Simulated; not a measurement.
# Bands by layer and vacuum level of trilayer T-TaS2, part 2 of 2

Wanted: the bands by layer, the work function or ionisation potential, and valence spectra of trilayer T-TaS2. The plain 1×1 cell leaves out the charge-density wave that the real sheet forms.

DFT, PBEsol, plane-wave PAW, default files, scalar-relativistic (the session's first sound run).

So far, work function, upper face (eV): step 3 (relaxing the atoms) 5.12.

### Step 4. Layer-resolved bands, DOS and potential (continued)

From the Fermi level. Planar mean, electrostatic potential against z:

```
z (Å)  planar mean, electrostatic potential (eV)
    0                                       5.14
    1                                       5.14
    2                                       5.14
    3                                       5.14
    4                                       5.14
    5                                       5.14
    6                                       5.00
    7                                       1.40
    8                                      -7.67
    9                                      -13.7
   10                                      -8.50
   11                                      -6.69
   12                                       3.27
   13                                      -5.62
   14                                      -7.52
   15                                      -15.6
   16                                      -7.71
   17                                     -0.862
   18                                       1.20
   19                                      -7.73
   20                                      -13.7
   21                                      -8.47
   22                                      -6.62
   23                                       3.96
   24                                       5.10
   25                                       5.14
   26                                       5.14
   27                                       5.14
   28                                       5.14
   29                                       5.14
```

The intensity has structure finer than the step of the table below, so its rows give means over 1 eV, whole bins alone (the curve runs from -16.9 to 1.43 eV). Peaks (eV: height): S K-beta -3.9: 99.9; S K-beta, E along x -3.9: 100; S K-beta, E along y -3.9: 100; S K-beta, E along z -3.9: 99.4; S L2,3 -13.0: 99.7.

Shapes are the site's partial DOS without matrix elements, which overweights lines from ligand s bands. The intensity by emission energy less the core level's binding energy, zero at the Fermi level; means over each step; values in % of the unpolarised maximum:

```
emission energy less the core level's binding energy (eV)  S K-beta  S K-beta, E along x  S K-beta, E along y  S K-beta, E along z  S L2,3  Ta L-beta5
                                                      -16     0.499                0.467                0.467                0.563    2.04        12.9
                                                      -15     0.906                0.806                0.806                 1.10    9.49        17.1
                                                      -14      1.86                 1.63                 1.63                 2.32    36.7        21.9
                                                      -13      2.42                 1.89                 1.89                 3.49    84.6        24.8
                                                      -12      1.43                 1.21                 1.21                 1.88    16.6        25.1
                                                      -11      1.31                 1.26                 1.26                 1.40    2.78        25.0
                                                      -10      1.73                 1.72                 1.72                 1.76    1.21        27.3
                                                       -9      2.73                 2.74                 2.74                 2.72   0.707        33.1
                                                       -8      5.70                 5.75                 5.75                 5.60   0.517        43.7
                                                       -7      20.8                 21.2                 21.2                 20.1    1.11        59.1
                                                       -6      51.0                 51.3                 51.3                 50.4    2.99        77.1
                                                       -5      65.6                 68.1                 68.1                 60.7    4.04        92.6
                                                       -4      91.0                 91.1                 91.1                 90.9    5.66        99.4
                                                       -3      79.3                 77.9                 77.9                 82.1    3.74        94.3
                                                       -2      59.4                 57.3                 57.3                 63.5    1.64        82.6
                                                       -1      24.6                 22.5                 22.5                 28.8   0.856        70.1
                                                        0      11.7                 9.99                 9.99                 14.3   0.693        56.5
```

The spectra weight each projected shell by its atomic cross section (Dirac–Hartree–Slater) and angular factor, for unpolarised light with the analyser at 60° from the beam. Broadening, on top of any smearing of the DOS itself: a Gaussian of 0.3 eV and a Lorentzian of 0.1 eV plus 0.03 times the binding energy (full widths), Fermi edge at 300 K. Each atom is damped by exp[−depth/(λ cos θ)], θ = 30° from the normal, λ from the universal curve. The files freeze Ta 4f, so the spectra stop above those lines. Curves are cut 10 eV under the photon energy, above any shell that the free atom's threshold puts out of reach, or at the lower edge of the window: 11.2 eV at 21.2 eV, 16.9 eV at 40.8 eV, 16.9 eV at 1486.7 eV and 16.9 eV at 5950 eV. A star in tables and legends marks shells that hold the states left over by the projection (1.1 % of the filled ones), a stand-in for orbitals that the files don't project on. Dipole terms alone, which is rough above 3 keV; no background, satellites or final-state effects.

How the area divides among the shells (%):

| shell | 21.2 eV | 40.8 eV | 1486.7 eV | 5950 eV |
| --- | --- | --- | --- | --- |
| S 3s | 0.0 | 11.2 | 33.4 | 39.4 |
| S 3p | 36.5 | 16.3 | 20.6 | 6.7 |
| Ta 6s | 0.0 | 0.1 | 1.3 | 4.1 |
| Ta 5d | 63.3 | 72.2 | 44.4 | 49.1 |

Regions along c: top from 19.6 to 25.8 Å, middle from 12.5 to 17.1 Å.

States with weight above 0.08 nearest the zero at K of the zone, within the window kept, -7.1 to 3.5 eV (levels that the program groups as degenerate share a row):

```csv
E (eV),"weight, total","weight, top","weight, middle",spin
1.33,1.00,0.30,0.29,down
1.33,1.00,0.30,0.29,up
1.34,2.00,0.43,0.86,down
1.34,2.00,0.43,0.86,up
1.36,1.00,0.43,0.00,down
1.36,1.00,0.43,0.00,up
1.42,1.00,0.13,0.70,down
1.42,1.00,0.13,0.70,up
1.66,2.00,0.75,0.11,down
1.66,2.00,0.75,0.11,up
```

States with weight above 0.08 nearest the zero at Γ of the zone, within the window kept, -7.1 to 3.5 eV (levels that the program groups as degenerate share a row):

```
E (eV)  weight, total  weight, top  weight, middle  spin
 -0.64           2.00         0.30            0.85  down
 -0.64           2.00         0.30            0.85    up
  0.07           2.00         0.65            0.45  down
  0.07           2.00         0.65            0.45    up
  0.09           2.00         0.84            0.00  down
  0.09           2.00         0.84            0.00    up
  0.13           2.00         0.19            1.54  down
  0.13           2.00         0.19            1.54    up
  0.25           1.00         0.25            0.29  down
  0.25           1.00         0.25            0.29    up
```

The largest force component on a free atom is 0.152 eV/Å. The relaxation held a dispersion term that this run leaves out, so the two needn't agree; the term doesn't enter the levels. The starting moments died away, so the state found is non-magnetic. At the Fermi level the DOS is 4.48 states/eV a cell, and on the broadened curves Ta 5d holds 70 % of the total there.

### Step 5. With spin–orbit coupling

This step: DFT, PBEsol, plane-wave PAW, default files, with spin-orbit coupling.

Spin–orbit coupling splits and shifts levels of heavy atoms, so the bands are solved again with spinors.

Input file input.yaml:

```yaml
crystal:
  lattice:
    - [3.3500000002, 0.0, 0.0]
    - [-1.6750000001, 2.9011851028, 0.0]
    - [0.0, 0.0, 29.65]
  atoms:
    - { symbol: S, position: [0.3333333333, 0.6666666667, 0.7368140301] }
    - { symbol: Ta, position: [0.0, 0.0, 0.6856145868], spin: 0.6, spin_axis: [0, 0, -1] }
    - { symbol: S, position: [0.6666666667, 0.3333333333, 0.6345035085] }
    - { symbol: S, position: [0.3333333333, 0.6666666667, 0.5511527529] }
    - { symbol: Ta, position: [0.0, 0.0, 0.5], spin: 0.6, spin_axis: [0, 0, 1] }
    - { symbol: S, position: [0.6666666667, 0.3333333333, 0.4488472471] }
    - { symbol: S, position: [0.3333333333, 0.6666666667, 0.3654964915] }
    - { symbol: Ta, position: [0.0, 0.0, 0.3143854132], spin: 0.6, spin_axis: [0, 0, -1] }
    - { symbol: S, position: [0.6666666667, 0.3333333333, 0.2631859699] }
magnetization:
  noncollinear: true
  spin_orbit: true
kpoints:
  mp_grid: { grid: [12, 12, 1] }
  band_path:
    path:
      - [0.3333333333333, 0.3333333333333, 0.0]
      - [0.0, 0.0, 0.0]
      - [0.5, 0.0, 0.0]
      - [0.3333333333333, 0.3333333333333, 0.0]
    npoints: 20
scf:
  occupations: { method: fermi_dirac, width: 0.02 }
  n_extra_bands: 20
hamiltonian:
  xc: pbesol
  pseudopotentials: { kind: paw_fr }
output:
  forces: true
  write_potential: true
  volumetric_format: []
  fatbands: true
```

The run is started by

```sh
dft run input.yaml --threads 4 --pin off --max-ram 12288MiB --backend cpu --events-out ev --progress --plain --runs-dir out
```

Wall time 6.5 min (4 threads of Arm Neoverse V1, shared host); peak memory 2.7 GiB; 26 min of CPU time.

This step gave:

```
free energy               : -34804.8972 eV
energy at zero smearing   : -34804.8952 eV
smearing term TS          : 0.004120 eV
Fermi energy              : 4.185 eV
symmetry operations       : 6
work function, upper face : 5.148 eV
work function, lower face : 5.148 eV
```

The electronic bands at the labelled points (eV, zero at the Fermi level; # counts the bands kept):

```csv
point,#29,#30,#31,#32,#33,#34,#35,#36
K,1.22,1.22,1.30,1.30,1.33,1.33,1.33,1.33
halfway,0.13,0.13,0.26,0.26,0.43,0.43,0.78,0.78
Γ,-0.02,-0.02,0.06,0.06,0.08,0.08,0.09,0.09
halfway,-0.60,-0.60,-0.46,-0.46,-0.35,-0.35,1.39,1.39
M,-1.25,-1.25,-1.00,-1.00,-0.88,-0.88,2.47,2.47
halfway,-0.14,-0.14,0.14,0.14,0.42,0.42,2.09,2.09
K,1.22,1.22,1.30,1.30,1.33,1.33,1.33,1.33
```

Of the projections kept (layer 1, layer 2, layer 3, middle, remaining atoms, not projected), the largest for each band there; the rest of the weight can lie on other orbitals:

| point | #29 | #30 | #31 | #32 | #33 | #34 | #35 | #36 |
| --- | --- | --- | --- | --- | --- | --- | --- | --- |
| K | remaining atoms 0.46 | middle 0.33 | remaining atoms 0.52 | layer 2 0.47 | remaining atoms 0.49 | layer 2 0.44 | middle 0.54 | middle 0.54 |
| Γ | remaining atoms 0.42 | remaining atoms 0.42 | remaining atoms 0.49 | remaining atoms 0.49 | middle 0.74 | middle 0.74 | remaining atoms 0.37 | remaining atoms 0.37 |
| M | remaining atoms 0.40 | remaining atoms 0.40 | remaining atoms 0.52 | remaining atoms 0.52 | middle 0.40 | middle 0.40 | layer 2 0.49 | layer 2 0.49 |
| K | remaining atoms 0.46 | middle 0.33 | remaining atoms 0.52 | layer 2 0.47 | remaining atoms 0.49 | layer 2 0.44 | middle 0.54 | middle 0.54 |

The two runs compared:

```csv
quantity,this run,base run,difference
"work function, upper face (eV)",5.1479,5.1446,0.00330
"work function, lower face (eV)",5.1479,5.1446,0.00330
```

No moment survives the cycle: this start ends non-magnetic.

### Step 6. Other settings

This step: DFT, PBEsol, plane-wave PAW, default files, scalar-relativistic; changed: scf.occupations.method = "cold", scf.occupations.width = 0.025.

Some settings are changed to see whether the read-outs move.

Input file input.yaml:

```yaml
crystal:
  lattice:
    - [3.3500000002, 0.0, 0.0]
    - [-1.6750000001, 2.9011851028, 0.0]
    - [0.0, 0.0, 29.65]
  atoms:
    - { symbol: S, position: [0.3333333333, 0.6666666667, 0.7368140301] }
    - { symbol: Ta, position: [0.0, 0.0, 0.6856145868], spin: -0.6 }
    - { symbol: S, position: [0.6666666667, 0.3333333333, 0.6345035085] }
    - { symbol: S, position: [0.3333333333, 0.6666666667, 0.5511527529] }
    - { symbol: Ta, position: [0.0, 0.0, 0.5], spin: 0.6 }
    - { symbol: S, position: [0.6666666667, 0.3333333333, 0.4488472471] }
    - { symbol: S, position: [0.3333333333, 0.6666666667, 0.3654964915] }
    - { symbol: Ta, position: [0.0, 0.0, 0.3143854132], spin: -0.6 }
    - { symbol: S, position: [0.6666666667, 0.3333333333, 0.2631859699] }
magnetization:
  spin_polarized: true
kpoints:
  mp_grid: { grid: [12, 12, 1] }
scf:
  occupations: { method: cold, width: 0.025 }
  n_extra_bands: 10
hamiltonian:
  xc: pbesol
  pseudopotentials: { kind: paw }
output:
  forces: true
  write_potential: true
  volumetric_format: []
  dos:
    projected: true
    de: 0.05
    e_range: [-30, 12]
    method: { smearing: { sigma: 0.12, scheme: gaussian } }
```

The job ended after 16 s (4 threads; peak memory 0.96 GiB).

Numbers from this step:

```yaml
free_energy: -34738.5681 eV
fermi_energy: 4.189 eV
symmetry_operations: 12
dos_at_the_fermi_level: 4.489 states/eV/cell
work_function_upper_face: 5.144 eV
work_function_lower_face: 5.144 eV
```

Maxima picked by a test of local sharpness, so broad peaks and shoulders can be missing; peaks within 0.45 eV of a curve's cut are left out. Valence peaks, by row:

```csv
photon energy (eV),binding energy (eV),height (% of the maximum within 13 eV),main shell,its share (%)
21.2,5.3,48.94,S 3p,55.51
21.2,3.9,100,Ta 5d,52.87
21.2,2.6,51.46,S 3p,67.67
21.2,0.35,32.49,Ta 5d,80.43
100,13.05,70.63,S 3s,90.67
100,5.3,56.73,S 3p,80.45
100,3.9,100,S 3p,76.47
100,2.6,65.79,S 3p,87.67
100,0.4,20.6,S 3p,50.51
250,13.05,91.51,S 3s,96.88
250,5.35,58.94,S 3p,91.29
250,3.9,100,S 3p,92.14
250,2.6,72.36,S 3p,94.96
250,0.45,14.6,S 3p,86.39
1487,13.05,102.3,S 3s,85.26
1487,5.3,39.71,Ta 5d,56.53
1487,3.9,83.15,Ta 5d,66.46
1487,2.65,36.43,Ta 5d,47.34
1487,0.35,31.45,Ta 5d,86.82
8048,13.05,102.4,S 3s,86.38
8048,5.3,26.47,Ta 5d,66.14
8048,3.95,54.18,Ta 5d,79.75
8048,0.35,23.52,Ta 5d,90.68
```

Spectra as before, but with a recipe of its own (widths, and in some runs the light), which changes peak heights and what is resolved: Gaussian 0.6 eV, Lorentzian 0.05 eV plus 0.03 times the binding energy, linear light, analyser at 0°, emission 0° from the normal, Fermi edge at 77 K; some photon energies differ too.

The two runs compared:

```csv
quantity,this run,base run,difference
"work function, upper face (eV)",5.1435,5.1446,-0.00110
"work function, lower face (eV)",5.1435,5.1446,-0.00110
DOS at the Fermi level (states/eV/cell),4.4885,4.4776,0.0109
```

The work function move by 0.00 eV at most against the base run, so this change doesn't matter for them.

### Step 7. Results

```json
{
 "work function": "5.14 eV",
 "Ta 5d centre of the filled part above −10 eV, from the plotted curve, middle": "-3.43 eV"
}
```

**Reading.** The Fermi level of trilayer T-TaS2 lies 5.14 eV below the vacuum. At 21.2 eV the valence spectrum has its highest listed peaks within 10.8 eV at 0.2 eV (Ta 5d), 2.5 eV (S 3p), 3.9 eV (Ta 5d) and 5.3 eV (Ta 5d). At 1486.7 eV the valence spectrum has its highest listed peaks within 13 eV at 0.2 eV (Ta 5d), 2.5 eV (mixed, Ta 5d leading), 3.9 eV (Ta 5d) and 5.3 eV (Ta 5d). The shell named is the one with most of the intensity, cross sections included, not always the one with most states there. With spin-orbit coupling on, the work function stays within 0.02 eV. This material forms a charge-density wave below an ordering temperature, which the 1×1 cell can't hold. The in-plane lattice is the parent's, not this functional's own. Small or evenly spaced maxima in the DOS and spectra can be ripples of the k-mesh.

[Logs are printed without paths, hosts, clocks, repeated set-up lines and the standing remarks that a program may print on its own settings, such as how far it seeks lower states.]

[Hosts, paths, dates, database ids (printed as entryN), source tags and the programs' standing remarks are cut or masked in the printed files.]

[Maps of the electrostatic potential energy from the program leave out the sawtooth potential of an applied field or a dipole correction, so their vacuum need not be flat; work functions include it.]
